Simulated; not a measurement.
## SiC (Moissanite 3C, F-43m): free strain along [010] against strain, fitted and tested on a withheld row

System: SiC (Moissanite 3C, F-43m), 1 C and 1 Si in the cell. From the study “SiC (Moissanite 3C, F-43m) under uniaxial strain along [001]”.

Method: DFT LDA, scalar-relativistic, plane waves, PAW; PAW set soft_1. Settings shared by all rows: cutoff 420 eV. The PAW files were made for PBE; the program adapts parts of them to the functional of the run, but their partial waves stay those of PBE, an approximation that was not tested in this session. Only the zone centre was solved, so an instability at another wavevector cannot show here.

Stress is positive in compression; energies are extrapolated to zero smearing, and E0 is that at rest; the edges not held and the atoms are relaxed in each cell.

Results; the value marked ? is withheld:

| strain (%) | free strain along [010] (%) |
| --- | --- |
| -4 | ? |
| -3 | 0.843 |
| -2 | 0.549 |
| -1 | 0.268 |
| 0 | 0.000 |
| 1 | -0.254 |
| 2 | -0.496 |
| 3 | -0.724 |
| 4 | -0.939 |

Q: Choose a law, fit it, and give the withheld free strain along [010] (strain = -4 %).

**Law.** A free edge answers a strain in proportion at first, so a cubic holds the ratio and its change. In symbols, y = c0 + c1 x + c2 x² + c3 x³, both in %, with free strain along [010] in %.

**Fit.** Least squares on 8 rows gives c0 = 2.3160e-4, c1 = -0.26119, c2 = 0.0065855 and c3 = 2.5253e-6.

| strain (%) | computed | fit | computed − fit |
| --- | --- | --- | --- |
| -3 | 0.843 | 0.8430 | 0.0000 |
| -2 | 0.549 | 0.5489 | 0.0001 |
| -1 | 0.268 | 0.2680 | 0.0000 |
| 0 | 0.000 | 0.0002 | -0.0002 |
| 1 | -0.254 | -0.2544 | 0.0004 |
| 2 | -0.496 | -0.4958 | -0.0002 |
| 3 | -0.724 | -0.7240 | 0.0000 |
| 4 | -0.939 | -0.9390 | 0.0000 |

At zero strain the ratio is −c1 = 0.261, the Poisson ratio for this pair of directions.

**Prediction.** At strain = -4 % the law predicts 1.1502 %. The computed value is 1.148 %, 0.0022 below the prediction (0.2 % of it). The row lies beyond the fitted rows, so this is an extrapolation. The miss is 13 times the rms residual of the fit, 0.0002.

Wall times in the study that this comes from, which may hold more runs than are used here (LDA, SiC, 2 atoms, cutoff 420 eV), all on 4 threads of Arm Neoverse V2, shared host:

| run | k-mesh | runs | wall time |
| --- | --- | --- | --- |
| cell relaxation | 10×10×10 | 1 | 1.7 s |
| cell relaxation | 12×12×12 | 9 | 1.7 to 5 s each |
| DFPT phonons | 12×12×12 | 9 | 9.1 to 29 s each |

[Hosts, paths, dates, database ids (printed as entryN), source tags and the programs' standing remarks are cut or masked in the printed files.]
